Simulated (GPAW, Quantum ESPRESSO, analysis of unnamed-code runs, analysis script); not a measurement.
Records of electronic-structure calculations.

### Y_Al in AlN (P6_3mc): levels and formation energies (Quantum ESPRESSO)

The cell holds 72 atoms: 35 Al, 36 N and 1 Y. Its edges and angles: a = 9.345 Å, b = 9.345 Å, c = 9.978 Å, α = 90.0°, β = 90.0°, γ = 120.0°. It derives from AlN (space group P6_3mc). Nearest the centre at fractional (0.444, 0.556, 0.500): Y34 at 0.15 Å, N40 at 2.05 Å, N11 at 2.16 Å, N43 at 2.16 Å, N35 at 2.24 Å, N36 at 2.98 Å, Al13 at 3.13 Å, Al45 at 3.13 Å. The cell carries charge +1.

| Item | Value |
| --- | --- |
| method | Quantum ESPRESSO plane-wave DFT, PBEsol, GBRV 1.5 PBEsol potentials; relaxation of all atoms of a defect supercell at fixed charge in a uniform background (and 2 further levels or steps) |
| program | Quantum ESPRESSO 7.5 and analysis script |
| settings of one run | k points one point (1/4, 1/4, 1/4), cutoff 544.228 eV, 152 bands, valence Y: 11.0, Al: 3.0, N: 5.0 e, potential kinds Y: us, Al: us, N: us, pp set GBRV 1.5 PBEsol, ecut scale 0.9, cell from relaxed with Quantum ESPRESSO at this level in an earlier run |
| cost | 3 runs, 66 min in all on 4 MPI ranks of Arm Neoverse V2, shared host (the runs of this entry) |
| notes | The cell carries charge +1 in a uniform background. The program’s warnings: the system is metallic, specify occupations. Of the steps between neighbouring charges, (+1/0) (-0.13 eV) and (0/−1) (4.85 eV) lie outside the gap. Where such a step puts a carrier into a host band, it costs more at these k-points than at the band edge (no band-filling term is applied), and its value means little; where the carrier stays bound, the too small gap or a large relaxation puts the step outside. Keep in mind: one k-point off the zone centre stands for the whole zone; PBEsol makes the gap too small and tends to spread out bound carriers. |
| gap of the host | 4.08 eV |
| formation energy at charge 0, Fermi level at the valence top, the exchanged atoms from their elements | 1.50 eV |

With Quantum ESPRESSO, Y_Al has no stable level inside the gap between charges −1 and +1 (the lowest state changes at (+1/0) -0.13 and (0/−1) 4.85 eV), in a gap of 4.08 eV. The largest correction, 0.444 eV at charge +1, is 0.261 eV from the point charge and 0.183 eV from the shift.

[Hosts, paths, dates, database ids (printed as entryN), source tags and the programs' standing remarks are cut or masked in the printed files.]
